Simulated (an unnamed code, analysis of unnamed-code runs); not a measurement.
# V_H (site 1) in BeH2 (Ibam), charge 0, part 2 of 2

Aim: the structure, spin and electronic states of V_H (site 1) in BeH2 (Ibam) with charge 0. The model is a cell of 144 host atoms with 1 H taken out.

unnamed code; plane-wave PAW DFT, PBEsol; relaxation and single points of a defect supercell.

So far: Set-up; Relaxing the atoms, PBEsol.

## (3) Levels and charges at this geometry

Level of this step: plane-wave PAW DFT, PBEsol; single point of a neutral defect supercell on the structure relaxed with PBEsol (unnamed code).

This run also reports how far each state near the gap is spread, and the spin density at the nuclei.

File q0_M1.point/input.yaml:

```yaml
crystal:
  checkpoint: "../q0_M1.relax_smeared.run"
  host: checkpoint
basis:
  ecutwfc: 420
  xc_grid: 2
hamiltonian:
  xc: pbesol
kpoints:
  mp_grid: { grid: [1, 1, 1] }
magnetization:
  spin_polarized: true
  initial_magnetization: 1
  spin_locking: { lock_magnetization: hard }
scf:
  occupations: { method: fermi_dirac, width: 0.01 }
  max_iter: 100
output:
  forces: true
  eigenvalues: true
  charged_corrections:
    epsilon: [3.63, 3.74, 3.59]
    static_epsilon: [4.37, 5.16, 5.26]
    defect_position: [0.621773, 0.447316, 0.415093]
  eigenstates: { localisation: true }
  populations: true
  efg: {}
  band_densities: [{ bands: [v1, v1] }, { bands: [c1, c1] }]
  write_density: true
  write_potential: true
  volumetric_format: npy
checkpoint:
  read: "../q0_M1.relax_smeared.run"
  write: "../q0_M1.point.run"
  compress: false
  write_wavefunctions: false
  write_every: 100000
```

Started as:

```console
> dft run input.yaml --threads 4 --pin off --max-ram 7536MiB --backend cpu --events-out ev --progress --plain --runs-dir out
```

Numbers of over 12 decimals in the logs are rounded to 6 here.

The program printed:

```text
[...]
crystal.checkpoint: the structure is that of <dir>, a `relax` run, at its step 6: its result, under pbesol at a charge of 0 e; 143 atoms read, 0 with a starting moment; crystal.structure_sha256 for this input is
[...]
Crystal: 143 atoms, lattice volume = 1054.414 Å³
Basis set: ecut = 420 eV, 20653 PW (Γ), exchange–correlation on 180×180×180 points (8 copies of the dense FFT grid, shifted against one another)
Bands: 239, of which v1, the nominal top of the filled ones, is band 96 counted from 1 (95 counted from 0)
Symmetry: 1 space group operations
[...]
k-points: 1
[...]
Starting moments: Σ|m| = 1 μB on 143 of 143 sites; this step starts from the density that it was given
[...]
SCF iter   1: F=—  HF=-5824.295694 eV  |F-HF|=—  |Δ(HF+E_count)|=         —  Δρ=1.68e-7 (↑1.44e-7 ↓1.68e-7)  dr2=5.53e-10  dr2_m=1.29e-10  M=1.000 μB ∫|m|=1.069 μB  β_m=0.30  ethr=1.00e-12  ⟨swp⟩=5.0  Hψ=1011  notcnv=0
[...]
SCF iter   2: F=-5824.295694 eV  HF=-5824.295694 eV  |F-HF|=5.42e-10  |Δ(HF+E_count)|=  4.16e-10  Δρ=1.29e-7 (↑1.12e-7 ↓1.29e-7)  dr2=3.17e-10  dr2_m=7.82e-11  M=1.000 μB ∫|m|=1.069 μB  ethr=1.00e-12  ⟨swp⟩=4.5  Hψ=1060  notcnv=0
SCF 1 converged in 2 iterations: F = -5824.295694 eV  dr2 = 3.17e-10
[...]
SCF converged after 2 iterations
Magnetization: 1.0000 μB (96.0000 up, 95.0000 down)
Absolute magnetization: 1.0699 μB (∫|ρ↑−ρ↓|, with the PAW one-centre terms)
[...]
Per-site moments (μB) at R_I (Å): [(4.5173904187707206e-5, 0.591029), (-7.133281888670889e-5, 0.590894), (2.9400770168632414e-6, 0.585601), [... 140 left out ...]
Free energy (F): -5824.295694 eV
[...]
Internal energy: -5824.295694 eV  (E = F + TS)
E sigma→0 (E₀):  -5824.295694 eV
Fermi energy:    2.086502 (↑ 2.665982, ↓ 0.917902) eV
[...]
--- Forces (eV/Å), atoms counted from 1 ---
  atom   1  Be    -0.00011210     0.00015041    -0.00016733
  atom   2  Be     0.00007412     0.00077666     0.00144252
  [... 7 atoms left out ...]
  atom  10  H     -0.00037095    -0.00018329    -0.00044435
  [... 62 atoms left out ...]
  atom  73  Be     0.00033266     0.00151555     0.00073224
  [... 1 atom left out ...]
  atom  75  Be    -0.00199967    -0.00021125    -0.00250453
  [... 8 atoms left out ...]
  atom  84  H     -0.00009389    -0.00081185     0.00029674
  [... 2 atoms left out ...]
  atom  87  H      0.00140766     0.00148480    -0.00069555
  [... 1 atom left out ...]
  atom  89  H     -0.00038540    -0.00107660     0.00052495
  [... 12 atoms left out ...]
  atom 102  H      0.00033291    -0.00116634     0.00102926
  [... 12 atoms left out ...]
  atom 115  H     -0.00106548    -0.00029060     0.00001680
  [... 21 atoms left out ...]
  atom 137  H     -0.00088023    -0.00018814     0.00017183
  [... 5 atoms left out ...]
  atom 143  H      0.00013114    -0.00044711    -0.00026149
  max |Σ_I F_I| component: 4.82e-6 eV/Å
--- PAW observables at the nuclei: V_zz in 10²¹ V/m², potentials from the cell's mean, atoms counted from 1 ---
  [... 18 lines on atoms farther from the defect left out ...]
  atom  10  H  V_zz =    +1.149630   η = 0.5923   by run symmetry: allowed
            electrostatic potential = -36.453148 V   contact ρ = 3.034990 e/Å³   contact ρ_s (e/Å³): all electrons -0.002452, valence -0.002481
  [... 124 lines on atoms farther from the defect left out ...]
  atom  73  Be V_zz =    +0.286553   η = 0.2486   by run symmetry: allowed
[...]
atom  75  Be V_zz =    +0.320258   η = 0.2065   by run symmetry: allowed
[...]
atom  84  H  V_zz =    +1.284473   η = 0.4787   by run symmetry: allowed
[...]
atom  87  H  V_zz =    +1.094618   η = 0.6389   by run symmetry: allowed
[...]
atom  89  H  V_zz =    +1.228406   η = 0.5229   by run symmetry: allowed
[...]
atom 102  H  V_zz =    +1.362381   η = 0.4298   by run symmetry: allowed
[...]
atom 115  H  V_zz =    +1.129362   η = 0.5642   by run symmetry: allowed
[...]
atom 137  H  V_zz =    +1.289053   η = 0.4619   by run symmetry: allowed
[...]
atom 143  H  V_zz =    +1.198201   η = 0.5067   by run symmetry: allowed
[...]
--- Band table (eV) ---
[...]
--- Löwdin populations: 143 sites ---
  site symbol       q [e]    m [muB]
     0     Be      0.5759     0.0001
     1     Be      0.5780     0.0014
  [... 7 atoms left out ...]
     9      H      1.5843     0.0121
  [... 62 atoms left out ...]
    72     Be      0.7275     0.1965
  [... 1 atom left out ...]
    74     Be      0.7092     0.2001
  [... 8 atoms left out ...]
    83      H      1.5956     0.0090
  [... 2 atoms left out ...]
    86      H      1.5881     0.0461
  [... 1 atom left out ...]
    88      H      1.5903     0.0140
  [... 12 atoms left out ...]
   101      H      1.5958     0.0081
  [... 12 atoms left out ...]
   114      H      1.5768    -0.0034
  [... 21 atoms left out ...]
   136      H      1.5917     0.0006
  [... 5 atoms left out ...]
   142      H      1.5875     0.0002
  spilling = 0.064625 (of n_electrons = 191.000000)
--- Band densities, each state counted as filled ---
  window                                       electrons  max residual (eV)  cut levels
  bands: [v1, v1]                    1.000000 + 1.000000             2.1e-5           0
  bands: [c1, c1]                    1.000000 + 1.000000             2.6e-6           0
```

Wall time 18 s (4 threads of Intel Xeon Platinum 8488C (Sapphire Rapids), shared host); peak memory 2.1 GiB.

States next to the filling edge at the first k-point, on the run's own zero (eigenstates.tsv). The participation number counts the atoms that a state is spread over, of 143; bands count from 0.

```tsv
spin	band	energy (eV)	occupation	participation	largest share on	share
down	89	-1.424	1.00	84.8	H63	0.03
down	90	-1.139	1.00	52.8	H103	0.05
down	91	-1.078	1.00	49.3	H86	0.04
down	92	-1.075	1.00	70.0	H49	0.03
down	93	-1.060	1.00	60.8	H84	0.04
down	94	-1.008	1.00	102.4	H14	0.02
down	95	2.843	0.00	8.1	Be75	0.24
down	96	4.019	0.00	127.7	H103	0.01
down	97	4.383	0.00	120.5	H61	0.01
down	98	4.402	0.00	106.5	H140	0.02
down	99	4.406	0.00	108.8	Be56	0.01
up	90	-1.158	1.00	51.2	H103	0.05
up	91	-1.081	1.00	71.5	H49	0.04
up	92	-1.081	1.00	52.0	H86	0.05
up	93	-1.071	1.00	75.8	H137	0.04
up	94	-1.014	1.00	98.5	H14	0.02
up	95	1.330	1.00	6.3	Be75	0.28
up	96	4.002	0.00	128.3	H137	0.01
up	97	4.368	0.00	122.5	H115	0.01
up	98	4.387	0.00	116.7	H63	0.02
up	99	4.393	0.00	110.6	H46	0.01
up	100	4.399	0.00	102.2	H107	0.02
```

Under PBEsol at the zone centre alone, the highest filled state is spin up, spread over 6 of 143 atoms, and the lowest empty one, 1.51 eV above it, is spin down, spread over 8 of 143 atoms.

Valence electrons by atom (Löwdin), nearest atoms first, with the excess over far atoms of the same element, which can also hold differences between inequivalent host sites (the log counts sites from 0):

```tsv
atom	distance from the centre (Å)	electrons	excess
Be75	1.43	0.709	0.141
Be73	1.49	0.727	0.160
H115	2.09	1.577	-0.014
H102	2.12	1.596	0.005
H10	2.33	1.584	-0.006
H89	2.36	1.590	0.000
H84	2.39	1.596	0.005
H137	2.47	1.592	0.001
```

The largest moments in the atoms' spheres: Be73 0.04, Be75 0.04, H87 0.01, H29 0.01, H9 0.00, H89 0.00 μB.

Isotropic hyperfine couplings from the contact spin densities (Fermi contact term with core polarisation, no dipolar part), the largest:

```tsv
atom	isotope	distance from the centre (Å)	contact spin density (e/Å³)	A (MHz)
Be75	9Be	1.43	0.419	-39.0
H87	1H	2.59	0.0531	35.2
Be73	9Be	1.49	0.374	-34.8
H29	1H	4.25	0.0265	17.6
H115	1H	2.09	-0.0224	-14.8
H9	1H	3.35	0.0185	12.3
H14	1H	2.61	0.0115	7.6
H85	1H	4.01	0.0112	7.4
H102	1H	2.12	-0.0103	-6.8
H88	1H	4.18	0.0102	6.7
```

Spin density in the bc plane at fractional x = 0.622, through the centre, with atoms of Be and H within 0.45 Å of it.

Values in e/Å³, 13 rows by 16 columns, each cell a mean:
```
0.00 0.00 0.00 0.00 0.00 0.00 0.00 0.00 0.00 0.00 0.00 0.00 0.00 0.00 0.00 0.00
0.00 0.00 0.00 0.00 0.00 0.00 0.00 0.00 0.00 0.00 0.00 0.00 0.00 0.00 0.00 0.00
0.00 0.00 0.00 0.00 0.00 0.00 0.00 0.00 0.00 0.00 0.00 0.00 0.00 0.00 0.00 0.00
0.00 0.00 0.00 0.00 0.00 0.00 0.00 0.00 0.00 0.00 0.00 0.00 0.00 0.00 0.00 0.00
0.00 0.00 0.00 0.00 0.00 0.00 0.00 0.00 0.00 0.00 0.00 0.00 0.00 0.00 0.00 0.00
0.00 0.00 0.00 0.00 0.00 0.00 0.00 0.00 0.01 0.01 0.00 0.00 0.00 0.00 0.00 0.00
0.00 0.00 0.00 0.00 0.00 0.01 0.02 0.04 0.03 0.01 0.00 0.00 0.00 0.00 0.00 0.00
0.00 0.00 0.00 0.01 0.01 0.04 0.11 0.09 0.03 0.00 0.00 0.00 0.00 0.00 0.00 0.00
0.00 0.00 0.01 0.01 0.03 0.13 0.15 0.06 0.00 0.00 0.00 0.00 0.00 0.00 0.00 0.00
0.00 0.01 0.01 0.01 0.06 0.09 0.04 0.00 0.00 0.00 0.00 0.00 0.00 0.00 0.00 0.00
0.00 0.01 0.00 0.01 0.02 0.03 0.02 0.00 0.00 0.00 0.00 0.00 0.00 0.00 0.00 0.00
0.00 0.00 0.00 0.00 0.02 0.01 0.00 0.00 0.00 0.00 0.00 0.00 0.00 0.00 0.00 0.00
0.00 0.00 0.00 0.01 0.00 0.00 0.00 0.00 0.00 0.00 0.00 0.00 0.00 0.00 0.00 0.00
```
Columns run along b (12.2 Å), rows up along c (12.2 Å). Atoms in or near the plane, at fractional coordinates: Be at (0.37, 0.24), Be at (0.30, 0.38), H at (0.04, 0.32), H at (0.13, 0.22), H at (0.38, 0.04), Be at (0.37, 0.75), Be at (0.31, 0.89), H at (0.04, 0.82), H at (0.13, 0.72), H at (0.45, 0.91), Be at (0.87, 0.25), Be at (0.81, 0.39), H at (0.54, 0.33), H at (0.63, 0.22) and more.

Electrostatic potential energy in the bc plane at fractional x = 0.622, through the centre, with atoms of Be and H within 0.45 Å of it. With pseudopotentials it is smooth inside the atoms' cores, unlike the true potential.

Ten even steps from '0' (-36 eV) to '9' (6 eV), each cell a mean:
```
8999999999875578789999999998755786
8999999998622562289999999986225612
9988999985225623799999999852266237
7427999875578766785479998755787667
3268888888887324720588888788863137
6656767899850016656667678998500167
5346569998500268864465589985002788
3478899987325898634678999874368986
7899999987789987668899999887899876
9999999999999988899999999999999888
9999999999999888999999999999987889
9999999999998888999999999999867889
8999999999876678999999999998755787
8999999998633689999999999986225613
9988999985225899999889999852266238
7427999875578877773279998755787667
2168888877887424732688888888863147
6656777899850016876557678998500167
5346568998500268853366799985002788
3477899986325888634788999873358985
6899999987789987678999999877899876
9999999999999988899999999999999888
9999999999998788999999999999987889
9999999999986788999999999999767889
```
Columns run along b (12.2 Å; values clipped at the 3rd and 97th percentile), rows up along c (12.2 Å). Atoms in or near the plane, at fractional coordinates: Be at (0.37, 0.24), Be at (0.30, 0.38), H at (0.04, 0.32), H at (0.13, 0.22), H at (0.38, 0.04), Be at (0.37, 0.75), Be at (0.31, 0.89), H at (0.04, 0.82), H at (0.13, 0.72), H at (0.45, 0.91), Be at (0.87, 0.25), Be at (0.81, 0.39), H at (0.54, 0.33), H at (0.63, 0.22) and more.

Valence density in the bc plane at fractional x = 0.622, through the centre, with atoms of Be and H within 0.45 Å of it. It is the smooth field of the valence electrons, not physical close to the nuclei.

Ten even steps from '0' (0.0 e/Å³) to '9' (1.4 e/Å³), each cell a mean:
```
2100000000232112321000000012321123
2000000001111248620000000012112496
1122100011112587211111000111124872
2663101111113442124521011111134321
7941123321112211389411123211122113
4311354210111013563113552100100134
1113542000100122221135520001101122
1122210001111111111232100011111111
1110000011100001111110000111000111
0000000000000111100000000000001221
0000000000001221000000000000134310
1000000000013321000000000001353110
2100000000123210000000000012321123
2000000001121100000000000011112586
1122100011111100001221000111125872
2663101111111111136631011111134421
7941112221111112378311233211122123
5311354210110013442113542101100134
1113552000100112211135410001101122
1123210001111111111222000011111111
1111000011100011111100000111000111
0000000000000122100000000000001221
0000000000013431000000000000134310
1000000000134311000000000001353111
```
Columns run along b (12.2 Å), rows up along c (12.2 Å). Atoms in or near the plane, at fractional coordinates: Be at (0.37, 0.24), Be at (0.30, 0.38), H at (0.04, 0.32), H at (0.13, 0.22), H at (0.38, 0.04), Be at (0.37, 0.75), Be at (0.31, 0.89), H at (0.04, 0.82), H at (0.13, 0.72), H at (0.45, 0.91), Be at (0.87, 0.25), Be at (0.81, 0.39), H at (0.54, 0.33), H at (0.63, 0.22) and more.

From the caveats of place-levels on the PBEsol run of this state at the zone centre alone, each cut to its opening words:

- charge 0 (1 μB): its only k-point is the zone centre, where a defect's energies can be off by tenths of an eV or more
- charge 0 (1 μB): flagged: stability check not made

## (4) Outcome

```json
{"charge": "0", "total moment": "1.00 μB, locked in the input", "energy gained in the first finished relaxation of this state as set up": "0.69 eV, from the randomly displaced start", "largest displacement from the ideal sites": "0.27 Å", "atoms nearest to the centre": "Be 1.43, Be 1.49, H 2.09, H 2.12, H 2.33, H 2.36, H 2.39 Å", "highest filled state at the first k-point": "spin up, spread over 6 of 143 atoms", "lowest empty state at the first k-point": "1.51 eV above it, spin down, spread over 8 of 143 atoms", "largest contact hyperfine coupling": "-39 MHz (9Be, Be75)"}
```

**Reading.** At charge 0 the cell relaxes by 0.69 eV from its start (a figure that depends in part on that start) in its first finished relaxation; after the last one (PBEsol) atoms stand up to 0.27 Å from the ideal sites; at the first k-point the highest filled state is spread over 6 of 143 atoms and the lowest empty one lies 1.51 eV above it. place-levels (PBEsol) holds charge 0 at 1 μB, and puts (+1/0) at 3.29 eV above the valence top, with a gap of 4.99 eV. The energy fell by 0.695 eV from the randomly displaced start; against the sites as typed, H102 ends farthest off, by 0.27 Å, once the mean shift is taken out. Limits: sampling at the zone centre alone can move energies of charged and open-shell states by tenths of an eV or more in cells of this size; the images are only 8.0 Å apart; PBEsol makes the gap too small and tends to spread out bound carriers.

[Logs are printed without paths, hosts, clocks, repeated set-up lines and the standing remarks that a program may print on its own settings, such as how far it seeks lower states.]

[Hosts, paths, dates, database ids (printed as entryN), source tags and the programs' standing remarks are cut or masked in the printed files.]

[A defect's name tells the site on which it was built; relaxed atoms can leave that site.]

[For some hosts the program warned that the k-mesh of the response run may be too coarse for force constants and the static dielectric constant; such warnings are not shown here.]
